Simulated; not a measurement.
# La3Al: spectral function in the small cell's zone

Wanted: the spectral function A(k,E) of La3Al along the parent's path.

Calculated with an electronic-structure code; DFT, LDA+U, plane-wave PAW, default files, scalar-relativistic, in the first sound run; inputs show where later runs differ.

### 1. The starting structure

It takes space group Pm-3m (No. 221, cubic). Conventional cell: a = 4.977 Å, b = 4.977 Å, c = 4.977 Å, α = 90.00°, β = 90.00°, γ = 90.00°. Nearest to La lie 4 Al at 3.52 Å and 8 La at 3.52 Å. Al has 12 La at 3.52 Å nearest. Farther neighbours are not listed.

### 2. Effective bands

The supercell folds the bands of 4 small cells together. Projecting each state on the small cell's wave vectors undoes that and gives the initial-state part of what angle-resolved photoemission maps, without matrix elements.

Input file input.yaml:

```yaml
crystal:
  lattice:
    - [4.9774520267, 0.0, 0.0]
    - [0.0, 4.9774520267, 0.0]
    - [0.0, 0.0, 4.9774520267]
  atoms:
    - { symbol: La, position: [0.5, 0.0, 0.5] }
    - { symbol: La, position: [0.5, 0.5, 0.0] }
    - { symbol: La, position: [0.0, 0.5, 0.5] }
    - { symbol: Al, position: [0.0, 0.0, 0.0] }
kpoints:
  mp_grid: { grid: [8, 8, 8] }
  band_path:
    path:
      - [[0.0, 0.0, 0.0], [0.0, 0.5, 0.0], [0.5, 0.5, 0.0], [0.0, 0.0, 0.0], [0.5, 0.5, 0.5], [0.0, 0.5, 0.0]]
      - [[0.5, 0.5, 0.5], [0.5, 0.5, 0.0]]
    npoints: 8
scf:
  occupations: { method: fermi_dirac, width: 0.05 }
  n_extra_bands: 10
hamiltonian:
  xc: lda
  pseudopotentials: { kind: paw }
  hubbard: [{ species: La, l: f, u_eff: 6 }]
output:
  forces: true
  stress: true
  dos:
    projected: true
    de: 0.05
    e_range: [-30, 12]
    nscf_kmesh: { grid: [10, 10, 10] }
  fatbands: true
  eigenstates:
    kpoints:
      - [0.0, 0.0, 0.0]
      - [0.0, 0.08333333, 0.0]
      - [0.0, 0.16666667, 0.0]
      - [0.0, 0.25, 0.0]
      - [0.0, 0.33333333, 0.0]
      - [0.0, 0.41666667, 0.0]
      # [... 44 more points ...]
      - [0.16666667, 0.0, 0.0]
      - [0.08333333, 0.0, 0.0]
    e_range: [-9.0, 4.0]
    unfold: { supercell_matrix: [[-1, 1, 1], [1, -1, 1], [1, 1, -1]] }
  write_density: true
  write_potential: true
  elf: true
  volumetric_format: npy
```

Command:

```console
> dft run input.yaml --threads 4 --pin off --max-ram 10240MiB --backend cpu --events-out ev --progress --plain --runs-dir out
```

Numbers of over 12 decimals in the logs are rounded to 6 here.

Log:

```text
La: projections on atomic orbitals take those of the free atom [Kr 4d10] 4f0 5s2 5p6 5d1 6s2, of charge +0.00 (hamiltonian.pseudopotentials.projection_atoms); the dataset's partial waves leave at most 1.9e-5 of an orbital's norm unspanned inside its sphere
Al: projections on atomic orbitals take those of the free atom [Ne] 3s2 3p1, of charge +0.00 (hamiltonian.pseudopotentials.projection_atoms); the dataset's partial waves leave at most 3.3e-8 of an orbital's norm unspanned inside its sphere
scf.n_extra_bands = 10 over 18 filled bands (N_el = 36.0): the run solves 28 bands
Engine: dft, aarch64-unknown-linux-gnu
Pseudopotentials: kind: paw
Pseudopotential: La, paw, valence charge 11, recommended cutoff 420 eV (normal), La.paw
Pseudopotential: Al, paw, valence charge 3, recommended cutoff 420 eV (normal), Al.paw
Functional definition: SPW92
  exchange = slater_x
  correlation = pw_c
Crystal: 4 atoms, lattice volume = 123.317 Å³
Basis set: ecut = 420 eV, 2469 PW (Γ)
Bands: 28, of which v1, the nominal top of the filled ones, is band 18 counted from 1 (17 counted from 0)
Symmetry: 48 space group operations
Space group: Pm-3m (ITA 221), of the structure as read, at distance tolerance 5.0e-5 Å
k-points: 35 of 512
Non-local potential: La, projectors of the file, l = 0: 3, l = 1: 2, l = 2: 2, l = 3: 3
Non-local potential: Al, projectors of the file, l = 0: 2, l = 1: 2, l = 2: 1
PAW form: soft (Blöchl's): semilocal exchange-correlation on the pseudo side does not see the compensation charge
PAW frozen core: La, regenerated for the run's functional, and the local potential with it (the file was generated under x = pbe(κ = 0.804, μ = 0.219515), c = pbe(β = 0.066725))
PAW frozen core: Al, regenerated for the run's functional, and the local potential with it (the file was generated under x = pbe(κ = 0.804, μ = 0.219515), c = pbe(β = 0.066725))
PAW one-centre angular grid: La, 590 points (default); XC on 64 Gauss nodes
PAW one-centre angular grid: Al, 110 points (default); XC on 64 Gauss nodes
Initial density: superposition of atomic densities (chi_scale 0.1, normalization cell, long waves kept (reshape's long-wave potential 0.00 eV rms))
Initial wavefunctions: pseudopotential atomic-orbital guess
Functional: x = slater, c = lda
SCF iter   1: F=—  HF=-18741.845854 eV  |F-HF|=—  |Δ(HF+E_count)|=         —  Δρ=2.63e-2  dr2=1.50e0  ethr=3.10e-3  ⟨swp⟩=7.7  Hψ=5299  notcnv=0  defer=8
preconditioner: auto → Kerker (q_TF=auto, 2.222 Å⁻¹)  [metal: Δε(μ)=0.080 eV  Ē_g=12.745 eV  σ=0.050 eV  W_gap=0.36  n_scr=26 (ndim 8)  ℏωp=18.3 eV  f_vac=0.000  D(μ)=5.82/eV (n_scr^D=56)]
SCF iter   2: F=—  HF=-18741.485143 eV  |F-HF|=—  |Δ(HF+E_count)|=   3.61e-1  Δρ=1.50e-2  dr2=4.99e-1  ethr=3.10e-3  ⟨swp⟩=3.0  Hψ=1611  notcnv=0  defer=74
SCF iter   3: F=—  HF=-18741.282415 eV  |F-HF|=—  |Δ(HF+E_count)|=   2.03e-1  Δρ=1.91e-3  dr2=6.68e-3  ethr=1.39e-3  ⟨swp⟩=3.8  Hψ=1971  notcnv=0  defer=77
SCF iter   4: F=—  HF=-18741.280607 eV  |F-HF|=—  |Δ(HF+E_count)|=   1.81e-3  Δρ=4.44e-4  dr2=3.37e-4  ethr=1.86e-5  ⟨swp⟩=2.6  Hψ=2200  notcnv=0  defer=70
SCF iter   5: F=—  HF=-18741.280515 eV  |F-HF|=—  |Δ(HF+E_count)|=   9.26e-5  Δρ=1.27e-4  dr2=3.15e-5  ethr=9.35e-7  ⟨swp⟩=1.9  Hψ=1056  notcnv=0  defer=70
SCF iter   6: F=—  HF=-18741.280511 eV  |F-HF|=—  |Δ(HF+E_count)|=   4.19e-6  Δρ=1.75e-5  dr2=5.24e-7  ethr=8.75e-8  ⟨swp⟩=2.1  Hψ=1161  notcnv=0  defer=70
SCF iter   7: F=-18741.280510 eV  HF=-18741.280510 eV  |F-HF|=5.73e-9  |Δ(HF+E_count)|=   4.32e-8  Δρ=3.65e-6  dr2=1.76e-8  ethr=2.78e-10  ⟨swp⟩=22.0  Hψ=9310  notcnv=0
SCF 1 converged in 7 iterations: F = -18741.280510 eV  dr2 = 1.76e-8
  greatest PAW one-centre occupation: 0.975 electrons in one spin orbital (limit 2), on the La atom at site 2 (counted from 0), in its partial waves of l = 0
NSCF: frozen V_eff on 50 k-points
NSCF: frozen V_eff on 56 k-points
[...]
SCF converged after 7 iterations
Free energy (F): -18741.280510 eV
Harris-Foulkes:  -18741.280510 eV  (|F-HF|=5.73e-9)
Internal energy: -18741.232823 eV  (E = F + TS)
E sigma→0 (E₀):  -18741.256667 eV
Entropy (-TS):   -0.047687 eV (-11.922 meV/atom)
Fermi energy:    10.723591 eV
--- Per-component energies (eV) ---
  E_band       = -127.520038
  E_kinetic    = 605.656431
  E_local      = -1073.144288  (includes V_loc(G=0)·N_el)
  E_nonlocal   = 299.245487
  E_hartree    = 356.297302
  E_xc         = -456.786803
  E_vxc        = -474.575805  (∫ρ·V_xc dr)
  E_hubbard    = 0.378797  (on-site DFT+U / exact-exchange correction)
  E_vhub       = 0.377544  (the Hubbard potential's part of the band-sum identity)
  E_paw        = -16168.600768  (= ΣΔE_a)
  E_vpaw       = -197.672469  (= ΣTr[D̂ρ^β])
  E_aug_tail   = -0.000004  (compensation charges beyond the density's cutoff)
  E_ewald      = -2305.302843
  E_core_change = 1.023866  (= ΣΔE_core)
  E_smearing   = -0.047687  (= −TS)
  E_closure    = 0.000000  (closes the sum)
  Σ components = -18741.280510   (vs F -18741.280510, Δ=0.00e0)
--- Forces (eV/Å), atoms counted from 1 ---
  atom   1  La     0.00000000    -0.00000000    -0.00000000
  atom   2  La     0.00000000     0.00000000     0.00000000
  atom   3  La     0.00000000     0.00000000    -0.00000000
  atom   4  Al    -0.00000000     0.00000000     0.00000000
  max |Σ_I F_I| component: 1.34e-29 eV/Å
--- Stress (GPa, compression-positive) ---
       -1.766630      -0.000000      -0.000000
       -0.000000      -1.766630       0.000000
        0.000000       0.000000      -1.766630
  P = ⅓ Tr σ = -1.7666 GPa (-17.666 kbar)
--- Band table (eV; the first three rows and the last of 35) ---
  k-point 0: bands = [... 14 lower, 9.5026, 9.5026, 9.5857, 9.5857, 9.5857, 12.0306, 12.0306, 12.0306, ... 6 higher]
  k-point 1: bands = [... 14 lower, 9.4200, 9.6420, 9.6702, 9.6702, 9.6774, 11.8266, 11.8649, 11.8649, ... 6 higher]
  k-point 2: bands = [... 14 lower, 9.0766, 9.7961, 9.8479, 9.8479, 10.1710, 11.7273, 11.7329, 11.7329, ... 6 higher]
  k-point 34: bands = [... 14 lower, 9.4152, 9.4152, 11.2053, 11.2053, 11.2053, 12.0431, 12.0431, 12.0431, ... 6 higher]
Occupation matrices written to <dir>
```

It took 10 s on 4 threads of Arm Neoverse V1, shared host; peak memory 0.64 GiB.

This step gave:

```yaml
free_energy: -18741.2805 eV
energy_at_zero_smearing: -18741.2567 eV
smearing_term_ts: 0.04769 eV
fermi_energy: 10.72 eV
symmetry_operations: 48
pressure: -1.767 GPa
zero_of_energy: Fermi level
share_of_occupied_states_in_no_projected_shell: 0.0011 of the occupied states in the window
dos_at_the_fermi_level: 5.384 states/eV/cell
```

A(k,E), total over k along the path and E. Zero: Fermi level.

Ten even steps from '_' (0.00 eV⁻¹) to '@' (3.10 eV⁻¹), each cell a mean:
```
@@..::--..______..::::--..----==@@%%--++**--........::..____
__--..::____________----==--______________::::........______
____--==..________....::....____________......::__..--______
::--==::::----::....____..__....::::....::::--::..::..::::--
__..__________....____..--....::____..::__..::__--::..______
__________________....::..--::______......::..--::____..____
______::..______..::....________________..____::::........__
......::--==++**--::::____..__............__......::----++++
______....::::..::--::----::..__________..::::............::
____..__::______..____________________....____________..____
______..__..__..____________________________________________
____________________________________________________________
____________________________________________________________
______..______________......________________________________
____..______________________::______......____..____________
..::__________________________::..::..______________________
..______________________________..__________________________
____________________________________________________________
____________________________________________________________
____________________________________________________________
____________________________________________________________
____________________________________________________________
```
Columns: k along the path (Å⁻¹) from 0 to 5.66 (not evenly spaced); rows upwards: E (eV) from -8.71 to 3.01.

Electronic bands along the path, in eV, zero at the Fermi level; # counts the bands kept:

```csv
point,#3,#4,#5,#6,#7,#8,#9,#10
Γ,-1.23,-1.23,-1.14,-1.14,-1.14,1.30,1.30,1.30
halfway,-1.65,-0.93,-0.88,-0.88,-0.56,1.00,1.00,1.00
X,-1.28,-0.76,-0.76,-0.64,0.54,1.39,1.59,1.59
halfway,-1.17,-1.10,-0.80,-0.12,0.35,0.71,1.46,1.61
M,-1.34,-1.34,0.01,0.01,0.52,0.70,1.52,1.52
halfway,-1.34,-1.23,-1.11,-0.48,-0.15,0.30,1.35,1.41
Γ,-1.23,-1.23,-1.14,-1.14,-1.14,1.30,1.30,1.30
halfway,-1.25,-0.80,-0.80,-0.08,-0.08,0.78,1.28,1.28
R,-1.31,-1.31,0.48,0.48,0.48,1.31,1.31,1.31
halfway,-1.52,-0.72,-0.14,0.14,0.15,0.77,0.81,1.14
X,-1.28,-0.76,-0.76,-0.64,0.54,1.39,1.59,1.59
jump to R,-1.31,-1.31,0.48,0.48,0.48,1.31,1.31,1.31
halfway,-1.24,-0.71,-0.49,0.02,0.02,1.31,1.31,1.50
M,-1.34,-1.34,0.01,0.01,0.52,0.70,1.52,1.52
```

Of the projections kept (La s, La d, La f, Al s, Al p, not projected), the largest for each band there; the rest of the weight can lie on other orbitals:

```csv
point,#3,#4,#5,#6,#7,#8,#9,#10
Γ,La d 0.91,La d 0.91,La d 1.00,La d 1.00,La d 1.00,Al p 0.85,Al p 0.85,Al p 0.85
X,La d 0.75,La d 0.63,La d 0.63,La d 0.98,La d 0.90,La d 0.86,La d 0.87,La d 0.87
M,Al p 0.40,Al p 0.40,La d 0.91,La d 0.91,La d 0.67,La d 0.92,La d 0.85,La d 0.85
Γ,La d 0.91,La d 0.91,La d 1.00,La d 1.00,La d 1.00,Al p 0.85,Al p 0.85,Al p 0.85
R,La d 0.80,La d 0.80,Al p 0.88,Al p 0.88,Al p 0.88,La d 1.00,La d 1.00,La d 1.00
X,La d 0.75,La d 0.63,La d 0.63,La d 0.98,La d 0.90,La d 0.86,La d 0.87,La d 0.87
```

Peaks of A(k,E) at the labelled points: for each region the eleven nearest the zero at most, each over 6 % of that point's highest, and the highest may be left out; weight and spread sum the levels within three half widths or 0.3 eV, so near peaks share levels. Peaks of the spectral function:

```csv
point,weight on,E (eV),A (1/eV),weight near the peak,rms spread of levels (eV)
Γ,total,-5.51,1.798,0.564,0
Γ,total,-2.85,0.698,0.217,0
Γ,total,-1.15,1.083,0.365,0.033
Γ,total,1.29,1.659,0.512,0
Γ,total,2.91,7.777,2.438,0
X,total,-5.51,0.466,0.145,0
X,total,-2.85,0.848,0.261,0
X,total,-1.17,4.238,1.545,0.041
X,total,1.29,2.639,0.829,0
X,total,2.91,0.617,0.187,0
U,total,-4.67,0.521,0.162,0
U,total,-1.79,1.006,0.28,0
U,total,-1.35,1.951,0.763,0.093
U,total,-0.49,1.861,0.565,0
U,total,0.29,0.582,0.164,0
U,total,1.35,1.543,0.488,0.017
U,total,2.65,0.436,0.1,0
U,total,3.07,1.611,0.569,0.049
K,total,-4.67,0.521,0.162,0
K,total,-1.79,1.006,0.28,0
K,total,-1.35,1.951,0.763,0.093
K,total,-0.49,1.861,0.565,0
K,total,0.29,0.582,0.164,0
K,total,1.35,1.543,0.488,0.017
K,total,2.65,0.436,0.1,0
K,total,3.07,1.611,0.569,0.049
L,total,-5.03,0.795,0.25,0
L,total,-1.31,2.385,0.75,0
L,total,0.47,2.436,0.75,0
L,total,1.31,2.446,0.75,0
L,total,2.51,2.428,0.75,0
W,total,-4.29,0.506,0.157,0
W,total,-2.57,0.685,0.21,0
W,total,-1.29,0.982,0.278,0
W,total,-0.75,2.523,0.785,0.005
W,total,0.53,1.471,0.449,0
W,total,1.59,2.566,0.859,0.055
W,total,2.03,0.682,0.156,0
W,total,2.63,1.137,0.311,0
```

The DOS has structure finer than the step of the table below, so its rows give means over 1 eV, whole bins alone (the curve runs from -19.3 to 2.77 eV). Peaks (eV: height): total -17.0: 12.1, -16.3: 12.0, -15.9: 23.0, -1.1: 8.06; La 5d -1.1: 5.56, 0.1: 5.02, 1.2: 6.12, 2.7: 4.66; Al 3p -1.3: 1.69, -1.1: 1.48, 0.1: 1.15, 1.4: 1.03; La 6s -4.3: 0.559, -2.0: 0.987, -1.3: 1.01, 2.7: 0.358; Al 3s -4.3: 2.30.

* holds the states left over by the projection beside any projected weight of its own. DOS against E, zero at the Fermi level; means over each step; 7 of 8 lines; values in states/eV/cell:

```csv
E (eV),total,La 5d,Al 3p,La 6s,Al 3s,La 6p*,La 4f
-18,0.360,0.00982,1.2e-4,0.00964,1.9e-4,0,1.4e-4
-17,8.20,0.224,0.115,0.136,0.0175,0,0.00761
-16,9.44,0.137,0.0174,0.0447,0.00161,0,0.00722
-15,0,0,0,0,0,0,0
-14,0,0,0,0,0,0,0
-13,0,0,0,0,0,0,0
-12,0,0,0,0,0,0,0
-11,0,0,0,0,0,0,0
-10,0,0,0,0,0,0,0
-9,0,0,0,0,0,0,0
-8,0,0,0,0,0,0,0
-7,0,0,0,0,0,0,0
-6,0.00142,2.2e-4,4.5e-6,7.3e-4,4.6e-4,8.4e-6,0
-5,0.874,0.244,0.00809,0.208,0.387,0.0240,0.00294
-4,1.12,0.305,0.00629,0.140,0.619,0.0464,0.00742
-3,0.0469,0.0322,0.00163,0.0123,1.2e-4,5.2e-4,1.0e-4
-2,2.00,0.961,0.461,0.488,0.0260,0.0505,0.00936
-1,5.93,4.04,1.13,0.488,0.0346,0.178,0.0649
0,4.20,3.25,0.540,0.152,0.0178,0.146,0.0964
1,5.14,3.93,0.536,0.155,0.0487,0.224,0.246
2,2.82,2.10,0.0924,0.125,0.0436,0.145,0.305
```

Sums over each group's atoms; a table of it gives point samples, which can step over narrow peaks. Table of DOS of the group by E, zero at the Fermi level; values in states/eV:

```csv
E (eV),La1: La 5d,Al4: Al 3p,La1: La 6s,Al4: Al 3s,La1: La 4f,La1: La 5p
-19,0,0,0,0,0,0
-18,3.6e-4,2.2e-6,5.3e-4,0,1.2e-5,0
-17,0.267,0.212,0.146,0.0337,0.0113,10.0
-16,0.153,0.0186,0.0319,8.9e-4,0.0107,11.5
-15,0,0,0,0,0,0
-14,0,0,0,0,0,0
-13,0,0,0,0,0,0
-12,0,0,0,0,0,0
-11,0,0,0,0,0,0
-10,0,0,0,0,0,0
-9,0,0,0,0,0,0
-8,0,0,0,0,0,0
-7,0,0,0,0,0,0
-6,0,0,0,0,0,0
-5,0.143,0.00687,0.204,0.242,0.00121,0
-4,0.0322,2.1e-4,0.00391,0.0687,0.00102,0
-3,8.2e-4,0,2.9e-4,2.4e-6,0,0
-2,1.29,0.653,0.746,0.0407,0.0127,0
-1,4.80,1.18,0.466,0.0295,0.0705,0
0,3.96,0.669,0.183,0.0186,0.115,0
1,4.32,0.515,0.126,0.0401,0.253,0
2,1.59,0.0454,0.0553,0.0220,0.213,0
```

Simulated valence spectra by photon energy, shown to 13 eV, since a deeper line would dwarf them at some energies; the 100 % can be that line's tail at the edge; this run's widths, added to any smearing of the DOS itself: Gaussian 0.3 eV, Lorentzian 0.05 eV plus 0.05 an eV of depth. Intensity against binding energy, zero at the Fermi level; values in % of the maximum within 13 eV:

```csv
binding energy (eV),21.2 eV,40.8 eV,150 eV,1486.7 eV,9251.7 eV
-1.0,0.736,0.945,1.10,1.17,2.31
-0.5,1.77,1.99,2.27,2.23,3.35
0.0,40.9,41.0,47.0,40.9,37.5
0.5,78.5,78.7,86.3,78.1,71.2
1.0,99.7,99.7,99.5,99.7,97.2
1.5,54.0,55.4,58.0,56.3,65.3
2.0,27.3,28.9,32.2,30.6,45.0
2.5,7.21,7.64,7.59,8.48,13.1
3.0,1.59,2.05,2.58,2.61,5.16
3.5,1.28,1.95,3.26,2.70,5.62
4.0,5.03,7.49,15.8,10.1,17.1
4.5,14.9,21.0,43.0,28.0,45.6
5.0,4.99,7.19,13.7,10.1,19.7
5.5,1.17,2.11,3.88,3.29,8.21
6.0,0.434,1.11,1.79,1.90,5.53
6.5,0.256,0.931,1.39,1.69,5.39
7.0,0.177,0.893,1.28,1.69,5.67
7.5,0.133,0.912,1.28,1.78,6.16
8.0,0.105,0.968,1.33,1.93,6.80
8.5,0.0852,1.05,1.44,2.13,7.61
9.0,0.0711,1.17,1.59,2.39,8.60
9.5,0.0604,1.32,1.78,2.72,9.84
10.0,0.0520,1.51,2.03,3.13,11.4
10.5,0.0454,1.75,2.36,3.66,13.4
11.0,0.0400,2.07,2.79,4.34,15.9
11.5,-,2.50,3.36,5.26,19.3
12.0,-,3.09,4.15,6.50,23.9
12.5,-,3.92,5.27,8.27,30.5
```

Maxima picked by a test of local sharpness, so broad peaks and shoulders can be missing; peaks within 0.45 eV of a curve's cut are left out. Valence peaks, by row:

```csv
photon energy (eV),binding energy (eV),height (% of the maximum within 13 eV),main shell,its share (%)
21.2,4.45,15.51,La 5d,91.72
21.2,1,100,La 5d,99.13
40.8,16.25,179.1,La 5p,97.99
40.8,4.4,22.13,La 5d,58.68
40.8,1,100,La 5d,90.74
150,16.25,240,La 5p,97.61
150,4.4,46.36,Al 3s,66.53
150,0.85,100,La 4f,40.14
1487,16.25,379.2,La 5p,99.02
1487,4.4,29.53,La 5d,44.94
1487,1.05,100,La 5d,92.55
9252,16.25,1401,La 5p,99.65
9252,4.4,47.59,Al 3s,46.97
9252,1.9,46.97,La 5d,47.04
9252,1.1,100,La 5d,76.07
```

(Part 1 of 2 ends here.)

[Logs are printed without paths, hosts, clocks, repeated set-up lines and the standing remarks that a program may print on its own settings, such as how far it seeks lower states.]

[Hosts, paths, dates, database ids (printed as entryN), source tags and the programs' standing remarks are cut or masked in the printed files.]

[Maps of the electrostatic potential energy from the program leave out the sawtooth potential of an applied field or a dipole correction, so their vacuum need not be flat; work functions include it.]
